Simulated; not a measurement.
## CdGa2Se4 (I-4): the dielectric response by several routes

Aim: the electronic dielectric constant of CdGa2Se4 (I-4) by perturbation theory, a sum over states and the RPA step of G0W0.

Program: an electronic-structure code. Level of theory: linear response on LDA, plane waves, PAW. Results are calculated unless marked as measured.

## Step 1: Set-up

It takes space group I-4 (No. 82, tetragonal). Conventional cell: a = 5.743 Å, b = 5.743 Å, c = 10.730 Å, α = 90.00°, β = 90.00°, γ = 90.00°. Nearest to Cd lie 4 Se at 2.62 Å. Nearest to Ga lie 4 Se at 2.41 Å. Nearest to Se lie 2 Ga at 2.41 Å and 1 Cd at 2.62 Å. Farther neighbours and most contacts between anions are not listed.

Geometry: measured cell, ions relaxed with LDA. The runs that relaxed it are not among those shown.

## Step 2: Response to a homogeneous field

ε∞ sets how strongly the crystal screens. Perturbation theory gives it with local fields and without a sum over empty bands.

This step: dielectric response by perturbation theory, LDA, plane waves, PAW; PAW set soft_1.

File input.yaml:

```yaml
crystal:
  lattice:
    - [-2.8715, 2.8715, 5.365]
    - [2.8715, -2.8715, 5.365]
    - [2.8715, 2.8715, -5.365]
  atoms:
    - { symbol: Cd, position: [0.0, 0.0, 0.0] }
    - { symbol: Ga, position: [0.75, 0.25, 0.5] }
    - { symbol: Ga, position: [0.5, 0.5, 0.0] }
    - { symbol: Se, position: [0.3968223944, 0.4127217193, 0.5321185268] }
    - { symbol: Se, position: [0.5872782807, 0.1193968075, -0.0158993249] }
    - { symbol: Se, position: [0.8806031925, 0.8647038676, 0.4678814732] }
    - { symbol: Se, position: [0.1352961324, 0.6031776056, 1.0158993249] }
kpoints:
  mp_grid: { grid: [6, 6, 6] }
hamiltonian:
  xc: lda
  pseudopotentials: { kind: paw, paw: { folder: soft_1 }, xc_functional: pbe }
scf:
  occupations: { method: fixed }
dielectric: {}
```

Run with:

```bash
> dft run input.yaml --threads 24 --pin off --max-ram 82944MiB --backend cuda --events-out ev --progress --plain --runs-dir out --devices 1 --max-vram 78GiB
```

Numbers of over 12 decimals in the logs are rounded to 6 here.

What it wrote:

```text
GPUs: using 1 of 1 available (devices: 1).
Engine: dft, aarch64-unknown-linux-gnu
Pseudopotentials: kind: paw
Pseudopotential: Cd, paw, valence charge 20, recommended cutoff 420 eV (normal), soft_1/Cd.paw
Pseudopotential: Ga, paw, valence charge 13, recommended cutoff 420 eV (normal), soft_1/Ga.paw
Pseudopotential: Se, paw, valence charge 16, recommended cutoff 420 eV (normal), soft_1/Se.paw
Functional definition: SPW92
  exchange = slater_x
  correlation = pw_c
[...]
Crystal: 7 atoms, lattice volume = 176.949 Å³
Basis set: ecut = 420 eV, 3457 PW (Γ), exchange–correlation on 90×90×90 points (8 copies of the dense FFT grid, shifted against one another)
Bands: 66, of which v1, the nominal top of the filled ones, is band 55 counted from 1 (54 counted from 0)
Symmetry: 4 space group operations
k-points: 112 of 216 (irreducible under 1 space group operation, time reversal used)
Non-local potential: Cd, projectors of the file, l = 0: 3, l = 1: 2, l = 2: 2, l = 3: 1
Non-local potential: Ga, projectors of the file, l = 0: 2, l = 1: 2, l = 2: 3, l = 3: 1
Non-local potential: Se, projectors of the file, l = 0: 2, l = 1: 2, l = 2: 3, l = 3: 1
PAW form: soft (Blöchl's): semilocal exchange-correlation on the pseudo side does not see the compensation charge
PAW frozen core: Cd, regenerated for the run's functional, and the local potential with it (the file was generated under x = pbe(κ = 0.804, μ = 0.219515), c = pbe(β = 0.066725))
PAW frozen core: Ga, regenerated for the run's functional, and the local potential with it (the file was generated under x = pbe(κ = 0.804, μ = 0.219515), c = pbe(β = 0.066725))
PAW frozen core: Se, regenerated for the run's functional, and the local potential with it (the file was generated under x = pbe(κ = 0.804, μ = 0.219515), c = pbe(β = 0.066725))
PAW one-centre angular grid: Cd, 590 points (default); XC on 64 Gauss nodes
PAW one-centre angular grid: Ga, 590 points (default); XC on 64 Gauss nodes
PAW one-centre angular grid: Se, 590 points (default); XC on 64 Gauss nodes
Initial density: superposition of atomic densities (chi_scale 0.1, normalization cell, long waves kept (reshape's long-wave potential 0.03 eV rms))
Initial wavefunctions: pseudopotential atomic-orbital guess
[...]
Functional: x = slater, c = lda
SCF iter   1: F=—  HF=-37070.927977 eV  |F-HF|=—  |Δ(HF+E_count)|=         —  Δρ=5.37e-2  dr2=5.24e0  ethr=3.10e-3  ⟨swp⟩=4.9  Hψ=21787  notcnv=0  defer=980
preconditioner: auto → Resta (q_TF=auto, 2.520 Å⁻¹)  ε∞=3.3  [insulator: Δε(μ)=1.062 eV  Ē_g=14.432 eV  n_scr=60 (ndim 8)  ℏωp=22.0 eV  f_vac=0.048  ε∞_Penn≈3.3]
SCF iter   2: F=—  HF=-37069.283809 eV  |F-HF|=—  |Δ(HF+E_count)|=    1.64e0  Δρ=2.11e-2  dr2=6.05e-1  ethr=3.10e-3  ⟨swp⟩=2.8  Hψ=15322  notcnv=0  defer=975
[...]
SCF iter  13: F=-37068.982178 eV  HF=-37068.982178 eV  |F-HF|=5.82e-11  |Δ(HF+E_count)|=  8.00e-11  Δρ=1.40e-7  dr2=4.08e-11  ethr=1.00e-12  ⟨swp⟩=10.0  Hψ=31903  notcnv=0
SCF 1 converged in 13 iterations: F = -37068.982178 eV  dr2 = 4.08e-11
  greatest PAW one-centre occupation: 1.001 electrons in one spin orbital (limit 2), on the Cd atom at site 0 (counted from 0), in its partial waves of l = 0
the response reads at least the filled bands of the reference SCF and the lowest empty band at each k-point, and that SCF's band table does not vouch for those bands. The notice of the band table in this run's record says why
[...]
NSCF: frozen V_eff on 1 k-points
[...]
NSCF: frozen V_eff on 1 k-points
[...]
NSCF: frozen V_eff on 1 k-points
[...]
NSCF: frozen V_eff on 1 k-points
[...]
DFPT response loops at Γ: preconditioner auto → Resta (q_TF=auto, 2.520 Å⁻¹)  ε∞=6.8 (no band partly filled); β = 1.00, the filter's whole step (`scf.mixing.beta` (0.50) is not read by the response loops at its default; to damp them type it under 1.00, their step now; it binds the ground state too); Broyden in place of MSR1
── the response to a field inside a basis, on 8×8×8 k-points: an SCF that follows is theirs, and a resumed run solves both again ──
[...]
Bands: 56, of which v1, the nominal top of the filled ones, is band 55 counted from 1 (54 counted from 0)
k-points: 76 of 512 (time reversal used)
[...]
Eigensolver: Dense (76 Hₖ)
SCF iter   1: F=—  HF=-37068.821379 eV  |F-HF|=—  |Δ(HF+E_count)|=         —  Δρ=3.93e-4  dr2=1.00e-4  ethr=1.00e-1
preconditioner: auto → Resta (q_TF=auto, 2.520 Å⁻¹)  ε∞=4.9  [insulator: Δε(μ)=1.430 eV  Ē_g=11.151 eV  n_scr=60 (ndim 8)  ℏωp=22.0 eV  f_vac=0.103  ε∞_Penn≈4.9]
SCF iter   2: F=—  HF=-37068.821368 eV  |F-HF|=—  |Δ(HF+E_count)|=   1.13e-5  Δρ=1.87e-4  dr2=2.32e-5  ethr=9.12e-8
SCF iter   3: F=—  HF=-37068.821374 eV  |F-HF|=—  |Δ(HF+E_count)|=   6.44e-6  Δρ=9.87e-5  dr2=8.14e-6  ethr=2.11e-8
SCF iter   4: F=—  HF=-37068.821377 eV  |F-HF|=—  |Δ(HF+E_count)|=   2.68e-6  Δρ=1.52e-5  dr2=4.07e-7  ethr=7.40e-9
SCF iter   5: F=-37068.821377 eV  HF=-37068.821377 eV  |F-HF|=2.31e-8  |Δ(HF+E_count)|=   2.82e-8  Δρ=6.44e-6  dr2=8.29e-8  ethr=3.70e-10
SCF 1 converged in 5 iterations: F = -37068.821377 eV  dr2 = 8.29e-8
[...]
DFPT response loops at Γ: preconditioner auto → Resta (q_TF=auto, 2.520 Å⁻¹)  ε∞=6.5 (no band partly filled); β = 1.00, the filter's whole step (`scf.mixing.beta` (0.50) is not read by the response loops at its default; to damp them type it under 1.00, their step now; it binds the ground state too); Broyden in place of MSR1
SCF converged after 13 iterations
Free energy (F): -37068.982178 eV
Harris-Foulkes:  -37068.982178 eV  (|F-HF|=5.82e-11)
Internal energy: -37068.982178 eV  (E = F + TS)
E sigma→0 (E₀):  -37068.982178 eV
Fermi energy:    6.444916 eV
--- Per-component energies (eV) ---
  E_band       = -2271.685874
  E_kinetic    = 1109.645991
  E_local      = -18086.607237  (includes V_loc(G=0)·N_el)
  E_nonlocal   = -1455.710867
  E_hartree    = 9495.437148
  E_xc         = -620.051222
  E_vxc        = -670.240148  (∫ρ·V_xc dr)
  E_paw        = -15979.522713  (= ΣΔE_a)
  E_vpaw       = -2159.646654  (= ΣTr[D̂ρ^β])
  E_aug_tail   = -0.001662  (compensation charges beyond the density's cutoff)
  E_ewald      = -11545.264587
  E_core_change = 13.092972  (= ΣΔE_core)
  E_smearing   = -0.000000  (= −TS)
  E_closure    = -0.000000  (closes the sum)
  Σ components = -37068.982178   (vs F -37068.982178, Δ=0.00e0)
--- Band table (eV; the first three rows and the last of 112) ---
  k-point 0: bands = [... 51 lower, 4.6533, 6.3061, 6.4449, 6.4449, 7.7319, 9.3191, 9.3864, 11.3156, ... 1 higher]
  k-point 1: bands = [... 51 lower, 4.9555, 5.3768, 6.0580, 6.3692, 8.7677, 9.3999, 10.2673, 10.6482, ... 1 higher]
  k-point 2: bands = [... 51 lower, 5.2007, 5.3630, 5.8658, 6.1768, 9.2234, 9.4224, 9.8397, 10.9911, ... 2 higher]
  k-point 111: bands = [... 51 lower, 5.1136, 5.1136, 5.5931, 5.5931, 8.9137, 9.0673, 9.3495, 9.3495, ... 1 higher]
--- Dielectric response (ions clamped): 3 representative field directions + reference, inside a basis on a mesh of 512 k-points (Σ response iterations 18) ---
  ε∞ (high-frequency dielectric tensor):
        7.848365    -0.000000     0.000000
       -0.000000     7.848365     0.000000
        0.000000     0.000000     7.849564
  Born effective charges Z* (e; rows j = field, columns β = displacement):
    site 0:
         2.33384   -0.31036    0.00000
         0.31036    2.33384    0.00000
        -0.00000    0.00000    1.98321
    site 1:
         2.44436   -0.21509    0.00000
         0.21509    2.44436    0.00000
         0.00000    0.00000    2.79769
    site 2:
         2.60509    0.65169    0.00000
        -0.65169    2.60509    0.00000
         0.00000    0.00000    2.69303
    site 3:
        -2.01965   -0.41871    0.50283
        -0.35559   -1.67199   -0.29375
         0.49404   -0.43604   -1.86848
    site 4:
        -1.67199    0.35559    0.29375
         0.41871   -2.01965    0.50283
         0.43604    0.49404   -1.86848
    site 5:
        -2.01965   -0.41871   -0.50283
        -0.35559   -1.67199    0.29375
        -0.49404    0.43604   -1.86848
    site 6:
        -1.67199    0.35559   -0.29375
         0.41871   -2.01965   -0.50283
        -0.43604   -0.49404   -1.86848
  Z* charge neutrality: 7.697e-3 e pre-enforcement
  solved inside a basis spanned on kpoints, on 8×8×8 k-points, its susceptibility summed on 10×10×12: ε∞ is read to err by 3.8e-2, Z* by 2.7e-2 e (field_mesh: kpoints solves on kpoints); Z* is corrected for what the basis lacks
```

It took 19 s on 1 × NVIDIA GB200 (shared by 2 runs) with 24 threads of Arm Neoverse V2, shared host; peak memory 5.1 GiB.

This step gave:

```yaml
stated_error_of_eps_infinity: 0.038
```

One over ε∞ averages 0.13, well under the quarter of exact exchange in PBE0, which by this rule of thumb may open the gap too far.

High-frequency dielectric tensor:

```
7.85 0.00 0.00
0.00 7.85 0.00
0.00 0.00 7.85
```

Born effective charge (e), principal values of the symmetric part by kind of site:

| atom | atoms with these values | low | middle | high | mean |
| --- | --- | --- | --- | --- | --- |
| Cd1 | 1 | 1.98 | 2.33 | 2.33 | 2.22 |
| Ga2 | 1 | 2.44 | 2.44 | 2.80 | 2.56 |
| Ga3 | 1 | 2.61 | 2.61 | 2.69 | 2.63 |
| Se4 | 4 | -2.45 | -2.09 | -1.01 | -1.85 |

In full for Ga2:

```
 2.44 -0.22  0.00
 0.22  2.44  0.00
 0.00  0.00  2.80
```

## Step 3: Independent-particle spectrum

The independent-particle spectrum shows where the oscillator strength lies, before excitons and local fields.

This step: independent-particle optics on LDA, plane waves, PAW; PAW set soft_1.

Edit input.yaml of step 2 so:

```diff
@@ -20,2 +20,4 @@
   occupations: { method: fixed }
-dielectric: {}
+  n_extra_bands: 121
+output:
+  optics: { e_range: [0, 25], de: 0.1, sigma: 0.2 }
```

What it wrote:

```text
[...]
GPUs: using 1 of 1 available (devices: 1).
[...]
concurrent solve slots: 18 of 24 are kept, ahead of what memory takes: no pass of the eigensolver takes more rounds on 18
[...]
Crystal: 7 atoms, lattice volume = 176.949 Å³
Basis set: ecut = 420 eV, 3457 PW (Γ)
Bands: 176, of which v1, the nominal top of the filled ones, is band 55 counted from 1 (54 counted from 0)
Symmetry: 4 space group operations
[...]
k-points: 36 of 216 (time reversal used)
[...]
SCF iter   1: F=—  HF=-37070.930060 eV  |F-HF|=—  |Δ(HF+E_count)|=         —  Δρ=5.38e-2  dr2=5.26e0  ethr=3.10e-3  ⟨swp⟩=4.2  Hψ=20875  notcnv=0  defer=4171
[...]
SCF iter   6: F=—  HF=-37068.982429 eV  |F-HF|=—  |Δ(HF+E_count)|=   4.50e-4  Δρ=1.71e-4  dr2=6.83e-5  ethr=2.69e-7  ⟨swp⟩=2.0  Hψ=4233  notcnv=0  defer=4284
[...]
SCF iter  11: F=—  HF=-37068.982175 eV  |F-HF|=—  |Δ(HF+E_count)|=  6.84e-10  Δρ=4.85e-7  dr2=3.74e-10  ethr=3.64e-12  ⟨swp⟩=2.0  Hψ=3333  notcnv=0  defer=4119
[...]
SCF iter  13: F=-37068.982175 eV  HF=-37068.982175 eV  |F-HF|=7.28e-12  |Δ(HF+E_count)|=  2.91e-11  Δρ=2.83e-8  dr2=1.23e-12  ethr=1.00e-12  ⟨swp⟩=12.1  Hψ=49652  notcnv=0
SCF 1 converged in 13 iterations: F = -37068.982175 eV  dr2 = 1.23e-12
[...]
SCF converged after 13 iterations
[...]
k-point 2: bands = [... 51 lower, 5.2007, 5.3630, 5.8658, 6.1768, 9.2234, 9.4224, 9.8397, 10.9911, ... 2 higher]
  k-point 35: bands = [... 51 lower, 5.1136, 5.1136, 5.5932, 5.5932, 8.9137, 9.0673, 9.3495, 9.3495, ... 2 higher]
```

Run time: 6.7 s. Hardware: 1 × NVIDIA GB200 (shared by 2 runs) with 24 threads; peak memory 3.9 GiB.

Numbers from this step:

```yaml
eps_infinity_without_local_fields_xx_yy_zz: 8.753, 8.753, 8.648
electrons_in_the_f_sum_xx_yy_zz: 48.77, 48.77, 48.74
bands_in_the_explicit_sum_the_static_value_is_completed_to_all_bands: 176
```

The sum gives ε∞ = 8.75 and 8.65 without local fields.

Independent particles, no local fields, Gaussian width 0.2 eV. The ε₂ by photon energy; read off at these points:

| photon energy (eV) | xx=yy | zz |
| --- | --- | --- |
| 0.0 | 0 | 0 |
| 1.0 | 0.0123 | 0.00178 |
| 2.0 | 1.68 | 1.65 |
| 3.0 | 8.78 | 8.45 |
| 4.0 | 9.47 | 9.07 |
| 4.4 | 10.2 | 11.8 |
| 5.0 | 11.7 | 10.7 |
| 5.2 | 12.0 | 10.4 |
| 6.0 | 8.91 | 7.85 |
| 7.0 | 6.48 | 6.66 |
| 8.0 | 4.26 | 4.53 |
| 9.0 | 2.64 | 2.58 |
| 10.0 | 1.72 | 2.16 |
| 11.0 | 1.60 | 2.00 |
| 12.0 | 1.03 | 1.04 |
| 13.0 | 0.720 | 0.790 |
| 14.0 | 0.653 | 0.661 |
| 15.0 | 0.591 | 0.602 |
| 16.0 | 0.457 | 0.421 |
| 17.0 | 0.402 | 0.390 |
| 18.0 | 0.378 | 0.379 |
| 19.0 | 0.362 | 0.377 |
| 20.0 | 0.329 | 0.353 |
| 21.0 | 0.318 | 0.340 |
| 22.0 | 0.249 | 0.261 |
| 23.0 | 0.228 | 0.218 |
| 24.0 | 0.187 | 0.192 |
| 25.0 | 0.192 | 0.188 |

Independent particles, no local fields, Gaussian width 0.2 eV. The loss function by photon energy; read off at these points:

| photon energy (eV) | xx=yy | zz |
| --- | --- | --- |
| 1.0 | 1.4e-4 | 2.1e-5 |
| 2.0 | 0.0140 | 0.0127 |
| 3.0 | 0.0422 | 0.0537 |
| 4.0 | 0.0617 | 0.0629 |
| 5.0 | 0.0760 | 0.0865 |
| 6.0 | 0.112 | 0.127 |
| 7.0 | 0.135 | 0.137 |
| 8.0 | 0.182 | 0.169 |
| 9.0 | 0.214 | 0.285 |
| 10.0 | 0.362 | 0.360 |
| 11.0 | 0.413 | 0.373 |
| 12.0 | 0.522 | 0.482 |
| 13.0 | 0.833 | 0.783 |
| 14.0 | 1.29 | 1.24 |
| 15.0 | 1.63 | 1.52 |
| 16.0 | 2.19 | 2.37 |
| 16.7 | 2.32 | 2.31 |
| 17.0 | 2.14 | 2.25 |
| 18.0 | 1.87 | 1.87 |
| 19.0 | 1.55 | 1.44 |
| 20.0 | 1.35 | 1.26 |
| 21.0 | 1.25 | 1.28 |
| 22.0 | 0.891 | 0.969 |
| 23.0 | 0.776 | 0.767 |
| 24.0 | 0.556 | 0.566 |
| 25.0 | 0.495 | 0.489 |

[end of part 1 of 2]

[Paths, hosts, dates, memory and timing lines, banners, echoed tables and standing remarks are left out of the program output.]

[Logs are printed without paths, hosts, clocks, repeated set-up lines and the standing remarks that a program may print on its own settings, such as how far it seeks lower states.]

[Runs of the session that timed out or met a known fault of the program may be left out.]

[Cells called generated may have been cut or substituted from an entry of the Crystallography Open Database or the Materials Project.]

[Hosts, paths, dates, database ids (printed as entryN), source tags and the programs' standing remarks are cut or masked in the printed files.]
